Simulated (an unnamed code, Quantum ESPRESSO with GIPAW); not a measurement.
# 11B and 1H NMR of NaBH4, calculated

The task is to compute NMR shifts of NaBH4 site by site and to simulate its spectra.

Calculated with Quantum ESPRESSO with GIPAW 8.0dev (patched build); DFT, PBEsol, plane-wave PAW (pslibrary 1.0.0 recipes), scalar-relativistic, GIPAW; a patched development version of the program.

### 1. Set-up

The structure is cubic, space group P-43m (No. 215). The conventional cell has a = 6.072 Å, b = 6.072 Å, c = 6.072 Å, α = 90.00°, β = 90.00°, γ = 90.00°. Nearest to Na lie 12 H at 2.53 Å and 6 B at 3.04 Å. Na has 12 H at 2.53 Å and 6 B at 3.04 Å nearest. Nearest to B lie 4 H at 1.23 Å and 6 Na at 3.04 Å. B has 4 H at 1.23 Å and 6 Na at 3.04 Å nearest. H has 1 B at 1.23 Å and 5 H at 2.01 to 2.28 Å and 3 Na at 2.53 Å nearest. Nearest to H lie 1 B at 1.23 Å and 3 H at 2.01 Å and 3 Na at 2.53 Å. Farther neighbours are not listed.

The cell is a computed entry of the Materials Project; it need not be the form that is stable at ambient conditions.

This structure had its atoms relaxed beforehand (DFT, PBEsol, plane-wave PAW (pslibrary 1.0.0 recipes), Quantum ESPRESSO with GIPAW), starting from the database entry, since shieldings follow bond lengths closely.

### 2. The SCF step

GIPAW is a response on top of the ground state, so the wavefunctions come first. Their errors pass straight into the induced current, hence the tight threshold. No empty states are asked for: the response is solved without them. The mesh has a spacing of 0.26 Å⁻¹ at most. The PAW files were made with ld1.x from the pslibrary 1.0.0 recipes, with GIPAW reconstruction switched on.

The input, scf.in:

```
&control
  calculation = 'scf'
  prefix = 'x'
  outdir = './tmp/'
  pseudo_dir = './'
/
&system
  ibrav = 0
  nat = 24
  ntyp = 3
  ecutwfc = 75
  ecutrho = 450
  nbnd = 32
/
&electrons
  conv_thr = 1.0d-10
  mixing_beta = 0.7
  electron_maxstep = 100
/
ATOMIC_SPECIES
  Na 22.990 Na.pbesol-spn-kjpaw_psl.1.0.0-gipaw.UPF
  B 10.810 B.pbesol-n-kjpaw_psl.1.0.0-gipaw.UPF
  H 1.008 H.pbesol-kjpaw_psl.1.0.0-gipaw.UPF
CELL_PARAMETERS angstrom
  6.07187800 0.00000000 0.00000000
  0.00000000 6.07187800 0.00000000
  0.00000000 0.00000000 6.07187800
ATOMIC_POSITIONS crystal
  Na 0.50000000 0.00000000 0.50000000
  Na 0.50000000 0.50000000 0.00000000
  Na 0.00000000 0.50000000 0.50000000
  Na 0.00000000 0.00000000 0.00000000
  B 0.00000000 0.00000000 0.50000000
  B 0.50000000 0.00000000 0.00000000
  B 0.00000000 0.50000000 0.00000000
  B 0.50000000 0.50000000 0.50000000
  H 0.88300180 0.38301084 0.88300180
  H 0.88300180 0.88300180 0.38301084
  H 0.38301084 0.88300180 0.88300180
  H 0.88300180 0.61698916 0.11699820
  H 0.88300180 0.11699820 0.61698916
  H 0.38301084 0.11699820 0.11699820
  H 0.11699820 0.38301084 0.11699820
  H 0.11699820 0.88300180 0.61698916
  H 0.61698916 0.88300180 0.11699820
  H 0.11699820 0.61698916 0.88300180
  H 0.11699820 0.11699820 0.38301084
  H 0.61698916 0.11699820 0.88300180
  H 0.61731688 0.61731688 0.61731688
  H 0.61731688 0.38268312 0.38268312
  H 0.38268312 0.61731688 0.38268312
  H 0.38268312 0.38268312 0.61731688
K_POINTS automatic
  4 4 4 1 1 1
```

Started as:

```bash
mpirun -np 4 pw.x -nk 4 -in scf.in > scf.out
```

The log of the run:

```text
using ibrav=0 with symmetry is DISCOURAGED, use correct ibrav instead

     bravais-lattice index     =            0
     lattice parameter (alat)  =      11.4742  a.u.
     unit-cell volume          =    1510.6565 (a.u.)^3
     number of atoms/cell      =           24
     number of atomic types    =            3
     number of electrons       =        64.00
     number of Kohn-Sham states=           32
     kinetic-energy cutoff     =      75.0000  Ry
     charge density cutoff     =     450.0000  Ry
     scf convergence threshold =      1.0E-10
     mixing beta               =       0.7000
     number of iterations used =            8  plain     mixing
     Exchange-correlation= SLA-PW-PSX-PSC
                           (   1   4  10   8   0   0   0)
[...]
Na                9.00    22.99000     Na( 1.00)
     B                 3.00    10.81000     B ( 1.00)
     H                 1.00     1.00800     H ( 1.00)

     24 Sym. Ops. (no inversion) found
[...]
number of k points=     4
[...]
Dense  grid:   243441 G-vectors     FFT dimensions: (  80,  80,  80)

     Smooth grid:   132451 G-vectors     FFT dimensions: (  64,  64,  64)

     Initial potential from superposition of free atoms

     starting charge      63.9730, renormalised to      64.0000
     Starting wfcs are   52 randomized atomic wfcs

     Self-consistent Calculation

     iteration #  1     ecut=    75.00 Ry     beta= 0.70
     Davidson diagonalization with overlap
     ethr =  1.00E-02,  avg # of iterations =  2.0

     total energy              =    -497.26773449 Ry
     estimated scf accuracy    <       1.69777533 Ry

     iteration #  2     ecut=    75.00 Ry     beta= 0.70
     Davidson diagonalization with overlap
     ethr =  2.65E-03,  avg # of iterations =  2.0

     total energy              =    -497.58042317 Ry
     estimated scf accuracy    <       0.13560802 Ry

     iteration #  3     ecut=    75.00 Ry     beta= 0.70
     Davidson diagonalization with overlap
     ethr =  2.12E-04,  avg # of iterations =  3.2

     total energy              =    -497.60519095 Ry
     estimated scf accuracy    <       0.00744419 Ry

[...]
total energy              =    -497.61026037 Ry
[...]
iteration # 13     ecut=    75.00 Ry     beta= 0.70
     Davidson diagonalization with overlap
     ethr =  6.81E-13,  avg # of iterations =  2.2

     total energy              =    -497.61026037 Ry
     estimated scf accuracy    <          2.1E-10 Ry

     iteration # 14     ecut=    75.00 Ry     beta= 0.70
     Davidson diagonalization with overlap
     ethr =  3.28E-13,  avg # of iterations =  2.2

     End of self-consistent calculation
     [one-electron energies left out]

!    total energy              =    -497.61026037 Ry
     total all-electron energy =     -1513.157424 Ry
     estimated scf accuracy    <          2.1E-11 Ry

     The total energy is the sum of the following terms:
     one-electron contribution =    -336.02822978 Ry
     hartree contribution      =     184.72159530 Ry
     xc contribution           =     -80.42721763 Ry
     ewald contribution        =    -188.94918094 Ry
     one-center paw contrib.   =     -76.92722733 Ry

     convergence has been achieved in  14 iterations
[...]
JOB DONE.
```

It took 21 s on 4 MPI ranks of Intel Xeon 6975P-C (Granite Rapids), shared host; peak memory 1.1 GiB; 83 s of CPU time.

It converged in 14 cycles to an estimated accuracy of 2e-11 Ry, on 4 irreducible k-points.

### 3. GIPAW: job nmr

The job finds the current that a weak uniform field induces (applied as a long wave, q_gipaw) and the field that this current makes at each nucleus. On atoms with p or d valence electrons much of the paramagnetic part arises close to the nucleus, where the PAW partial waves rebuild the true states. pawproj makes the reconstruction use the PAW data sets' own projectors.

The input, nmr.in:

```
&inputgipaw
  job = 'nmr'
  prefix = 'x'
  tmp_dir = './tmp/'
  restart_mode = 'from_scratch'
  verbosity = 'low'
  q_gipaw = 0.01
  spline_ps = .true.
  conv_threshold = 1.0d-11
  use_nmr_macroscopic_shape = .false.
  pawproj(1) = .true.
  pawproj(2) = .true.
  pawproj(3) = .true.
/
```

Started as:

```bash
mpirun -np 4 gipaw.x -in nmr.in > nmr.out
```

The log of the run:

```text
[banner, memory and clock lines left out]
[a note of our patched build left out]

     Parallelizing q-star over 1 images

     IMPORTANT: XC functional enforced from input :
     Exchange-correlation= PBESOL
                           (   1   4  10   8   0   0   0)
     Any further DFT definition will be discarded
     Please, verify this is what you really want

[...]
projs nearly linearly dependent: l=0  n1,n2= 1, 2  s=  0.99970544
[...]
alpha_pv=     97.8451 eV

     spline_ps is .false., expect some extrapolation errors

     q-space interpolation up to    90.00 Rydberg

     GIPAW job: nmr
     NMR macroscopic correction: no
[...]
Computing the magnetic susceptibility     isolve=0    ethr=  0.1000E-10
     Starting from scratch
     k-point #    1 of     4      pool #  1    cpu time:       1.4
[...]
End of magnetic susceptibility calculation

     f-sum rule (1st term):
           -53.0727          0.0000          0.0000
             0.0000        -53.0727          0.0000
             0.0000          0.0000        -53.0727

     f-sum rule (2nd term):
            -1.5287          0.0000          0.0000
             0.0000         -1.5287          0.0000
             0.0000          0.0000         -1.5287

     f-sum rule (should be   -54.5942):
           -54.6013          0.0000          0.0000
             0.0000        -54.6013          0.0000
             0.0000          0.0000        -54.6013

[... susceptibilities left out ...]
     Contributions to the NMR chemical shifts: -------------------------------

     Macroscopic shape contribution in ppm:                    0.00
             0.0000          0.0000          0.0000
             0.0000          0.0000          0.0000
             0.0000          0.0000          0.0000

     Core contribution in ppm:

     Atom  1  Na  pos: (  0.500000  0.000000  0.500000)  core sigma:         376.66
     Atom  2  Na  pos: (  0.500000  0.500000  0.000000)  core sigma:         376.66
     Atom  3  Na  pos: (  0.000000  0.500000  0.500000)  core sigma:         376.66
     Atom  4  Na  pos: (  0.000000  0.000000  0.000000)  core sigma:         376.66
     Atom  5  B   pos: (  0.000000  0.000000  0.500000)  core sigma:         164.77
     Atom  6  B   pos: (  0.500000  0.000000  0.000000)  core sigma:         164.77
     Atom  7  B   pos: (  0.000000  0.500000  0.000000)  core sigma:         164.77
     Atom  8  B   pos: (  0.500000  0.500000  0.500000)  core sigma:         164.77
     Atom  9  H   pos: (  0.883002  0.383011  0.883002)  core sigma:           0.00
     Atom 10  H   pos: (  0.883002  0.883002  0.383011)  core sigma:           0.00
     Atom 11  H   pos: (  0.383011  0.883002  0.883002)  core sigma:           0.00
     Atom 12  H   pos: (  0.883002  0.616989  0.116998)  core sigma:           0.00
     Atom 13  H   pos: (  0.883002  0.116998  0.616989)  core sigma:           0.00
     Atom 14  H   pos: (  0.383011  0.116998  0.116998)  core sigma:           0.00
     Atom 15  H   pos: (  0.116998  0.383011  0.116998)  core sigma:           0.00
     Atom 16  H   pos: (  0.116998  0.883002  0.616989)  core sigma:           0.00
     Atom 17  H   pos: (  0.616989  0.883002  0.116998)  core sigma:           0.00
     Atom 18  H   pos: (  0.116998  0.616989  0.883002)  core sigma:           0.00
[...]
Atom 23  H   pos: (  0.382683  0.617317  0.382683)  core sigma:           0.00
     Atom 24  H   pos: (  0.382683  0.382683  0.617317)  core sigma:           0.00

     Bare contribution in ppm:

     Atom  1  Na  pos: (  0.500000  0.000000  0.500000)  bare sigma:         128.37
[...]
Atom  2  Na  pos: (  0.500000  0.500000  0.000000)  bare sigma:         128.37
[...]
Atom  3  Na  pos: (  0.000000  0.500000  0.500000)  bare sigma:         128.37
[...]
Atom  4  Na  pos: (  0.000000  0.000000  0.000000)  bare sigma:         128.86
[...]
Atom  5  B   pos: (  0.000000  0.000000  0.500000)  bare sigma:          -7.00
[...]
Atom  6  B   pos: (  0.500000  0.000000  0.000000)  bare sigma:          -7.00
[...]
Atom  7  B   pos: (  0.000000  0.500000  0.000000)  bare sigma:          -7.00
[...]
Atom  8  B   pos: (  0.500000  0.500000  0.500000)  bare sigma:          -5.48
[...]
Atom  9  H   pos: (  0.883002  0.383011  0.883002)  bare sigma:          22.87
[...]
Atom 10  H   pos: (  0.883002  0.883002  0.383011)  bare sigma:          22.87
[...]
Atom 11  H   pos: (  0.383011  0.883002  0.883002)  bare sigma:          22.87
[...]
Atom 12  H   pos: (  0.883002  0.616989  0.116998)  bare sigma:          22.87
[...]
Atom 13  H   pos: (  0.883002  0.116998  0.616989)  bare sigma:          22.87
[...]
Atom 14  H   pos: (  0.383011  0.116998  0.116998)  bare sigma:          22.87
[...]
Atom 15  H   pos: (  0.116998  0.383011  0.116998)  bare sigma:          22.87
[...]
Atom 16  H   pos: (  0.116998  0.883002  0.616989)  bare sigma:          22.87
[...]
Paramagnetic US L_R Q_R contribution in ppm:

     Atom  1  Na  pos: (  0.500000  0.000000  0.500000)  para_lq sigma:        -658.89
[...]
Atom  2  Na  pos: (  0.500000  0.500000  0.000000)  para_lq sigma:        -658.89
[...]
Atom  3  Na  pos: (  0.000000  0.500000  0.500000)  para_lq sigma:        -658.89
[...]
Atom  4  Na  pos: (  0.000000  0.000000  0.000000)  para_lq sigma:        -658.82
[...]
Atom  5  B   pos: (  0.000000  0.000000  0.500000)  para_lq sigma:          -2.86
[...]
Atom  6  B   pos: (  0.500000  0.000000  0.000000)  para_lq sigma:          -2.86
[...]
Atom  7  B   pos: (  0.000000  0.500000  0.000000)  para_lq sigma:          -2.86
[...]
Atom  8  B   pos: (  0.500000  0.500000  0.500000)  para_lq sigma:          -2.85
[...]
Atom  9  H   pos: (  0.883002  0.383011  0.883002)  para_lq sigma:           0.00
[...]
Atom 10  H   pos: (  0.883002  0.883002  0.383011)  para_lq sigma:           0.00
[...]
Atom 11  H   pos: (  0.383011  0.883002  0.883002)  para_lq sigma:           0.00
[...]
Atom 12  H   pos: (  0.883002  0.616989  0.116998)  para_lq sigma:           0.00
[...]
Atom 13  H   pos: (  0.883002  0.116998  0.616989)  para_lq sigma:           0.00
[...]
Atom 14  H   pos: (  0.383011  0.116998  0.116998)  para_lq sigma:           0.00
[...]
Atom 15  H   pos: (  0.116998  0.383011  0.116998)  para_lq sigma:           0.00
[...]
Atom 16  H   pos: (  0.116998  0.883002  0.616989)  para_lq sigma:           0.00
[...]
Atom 17  H   pos: (  0.616989  0.883002  0.116998)  para_lq sigma:           0.00
[...]
Atom 18  H   pos: (  0.116998  0.616989  0.883002)  para_lq sigma:           0.00
[...]
Atom 23  H   pos: (  0.382683  0.617317  0.382683)  para_lq sigma:           0.00
[...]
Atom 24  H   pos: (  0.382683  0.382683  0.617317)  para_lq sigma:           0.00
[...]
Total NMR chemical shifts in ppm: ---------------------------------------
     (adopting the Simpson convention for anisotropy and asymmetry)-----------

     Atom  1  Na  pos: (  0.500000  0.000000  0.500000)  Total sigma:         559.70
           558.4976          0.0000          0.0000
             0.0000        562.1174         -0.0000
             0.0000         -0.0000        558.4976

     Na      1    anisotropy:      3.62    eta:    0.0000
[...]
Atom  2  Na  pos: (  0.500000  0.500000  0.000000)  Total sigma:         559.70
[... its tensor is left out ...]
     Atom  3  Na  pos: (  0.000000  0.500000  0.500000)  Total sigma:         559.70
[... its tensor is left out ...]
     Atom  4  Na  pos: (  0.000000  0.000000  0.000000)  Total sigma:         564.74
           564.7430          0.0000          0.0000
             0.0000        564.7430          0.0000
             0.0000          0.0000        564.7430

     Na      4    anisotropy:      0.00    eta:    0.0000
[...]
Atom  5  B   pos: (  0.000000  0.000000  0.500000)  Total sigma:         136.96
           136.5823          0.0000         -0.0000
            -0.0000        136.5823          0.0000
            -0.0000         -0.0000        137.7156

     B       5    anisotropy:      1.13    eta:    0.0000
[...]
Atom  6  B   pos: (  0.500000  0.000000  0.000000)  Total sigma:         136.96
[... its tensor is left out ...]
     Atom  7  B   pos: (  0.000000  0.500000  0.000000)  Total sigma:         136.96
[... its tensor is left out ...]
     Atom  8  B   pos: (  0.500000  0.500000  0.500000)  Total sigma:         139.40
           139.4020         -0.0000          0.0000
             0.0000        139.4020          0.0000
             0.0000          0.0000        139.4020

     B       8    anisotropy:      0.00    eta:    0.0000
[...]
Atom  9  H   pos: (  0.883002  0.383011  0.883002)  Total sigma:          23.91
            23.7912          0.9995          1.0580
             0.6638         24.1626          0.6638
             1.0580          0.9995         23.7912

     H       9    anisotropy:      2.72    eta:    0.3015
[...]
Atom 10  H   pos: (  0.883002  0.883002  0.383011)  Total sigma:          23.91
[... its tensor is left out ...]
     Atom 11  H   pos: (  0.383011  0.883002  0.883002)  Total sigma:          23.91
[... its tensor is left out ...]
     Atom 12  H   pos: (  0.883002  0.616989  0.116998)  Total sigma:          23.91
[... its tensor is left out ...]
     Atom 13  H   pos: (  0.883002  0.116998  0.616989)  Total sigma:          23.91
[... its tensor is left out ...]
     Atom 14  H   pos: (  0.383011  0.116998  0.116998)  Total sigma:          23.91
[... its tensor is left out ...]
     Atom 15  H   pos: (  0.116998  0.383011  0.116998)  Total sigma:          23.91
[... its tensor is left out ...]
     Atom 16  H   pos: (  0.116998  0.883002  0.616989)  Total sigma:          23.91
[... its tensor is left out ...]
     Atom 17  H   pos: (  0.616989  0.883002  0.116998)  Total sigma:          23.91
[... its tensor is left out ...]
     Atom 18  H   pos: (  0.116998  0.616989  0.883002)  Total sigma:          23.91
[... its tensor is left out ...]
     Atom 19  H   pos: (  0.116998  0.116998  0.383011)  Total sigma:          23.91
[... its tensor is left out ...]
     Atom 20  H   pos: (  0.616989  0.116998  0.883002)  Total sigma:          23.91
[... its tensor is left out ...]
     Atom 21  H   pos: (  0.617317  0.617317  0.617317)  Total sigma:          24.37
            24.3693          0.4465          0.4465
             0.4465         24.3693          0.4465
             0.4465          0.4465         24.3693

     H      21    anisotropy:      1.34    eta:    0.0000
[...]
Atom 22  H   pos: (  0.617317  0.382683  0.382683)  Total sigma:          24.37
[... its tensor is left out ...]
     Atom 23  H   pos: (  0.382683  0.617317  0.382683)  Total sigma:          24.37
[... its tensor is left out ...]
     Atom 24  H   pos: (  0.382683  0.382683  0.617317)  Total sigma:          24.37
[... its tensor is left out ...]
```

The job ended after 2.4 min (4 MPI ranks; peak memory 0.69 GiB; 9.8 min of CPU time).

The f-sum rule is met to 0.0071 of 54.6 (0.01 %). Converged shieldings require that this miss be small, but a small miss does not prove them.

From the symmetric part of each tensor, with principal values σ11 ≤ σ22 ≤ σ33: σ_iso is their mean, the span is σ33 − σ11 and the skew 3(σ_iso − σ22)/span. (gipaw.x prints an anisotropy in another convention.)

```tsv
site	atom no.	atoms in cell	σ_iso (ppm)	span (ppm)	skew
Na(1)	1	3	559.7	3.6	1.00
Na(2)	4	1	564.7	0.0	-
B(1)	5	3	137.0	1.1	1.00
B(2)	8	1	139.4	0.0	-
H(1)	9	12	23.91	3.00	0.63
H(2)	21	4	24.37	1.34	1.00
```

The macroscopic shape term is switched off. For a spherical sample the valence susceptibility of this run would add about 6 ppm to every site, a rough estimate, since the susceptibility converges slowly and lacks part of the PAW terms. Differences within the crystal don't depend on it, but shieldings of different compounds can't be compared to better than a few ppm without it.

Na(2) and B(2) sit on cubic site symmetry, where the tensor must be isotropic. An axis of order three or more runs through Na(1), B(1) and H(2), so two principal values coincide and the skew is ±1. In this run the largest span is that of Na(1) (site symmetry -42m), with principal values 558.5, 558.5 and 562.1 ppm.

How the isotropic values are made up (ppm). The core part is that of the free atom's core; bare is the current of the smooth valence states; the last two are what the PAW spheres add to the diamagnetic and the paramagnetic current:

```tsv
site	core	bare	reconstruction, dia	reconstruction, para
Na(1)	376.7	128.4	108.2	-53.5
Na(2)	376.7	128.9	108.2	-49.0
B(1)	164.8	-7.0	3.3	-24.1
B(2)	164.8	-5.5	3.3	-23.2
H(1)	0.0	22.9	1.0	0.0
H(2)	0.0	23.3	1.0	0.0
```

[end of part 1 of 2]

[Banner, clock, file and message-heading lines were taken out of the pw.x and gipaw.x logs.]

[Logs are printed without paths, hosts, clocks, repeated set-up lines and the standing remarks that a program may print on its own settings, such as how far it seeks lower states.]

[Hosts, paths, dates, database ids (printed as entryN), source tags and the programs' standing remarks are cut or masked in the printed files.]

[Where no reference line passes its bar on scatter, no shift is given, so a measured shift of this compound may stand uncompared.]
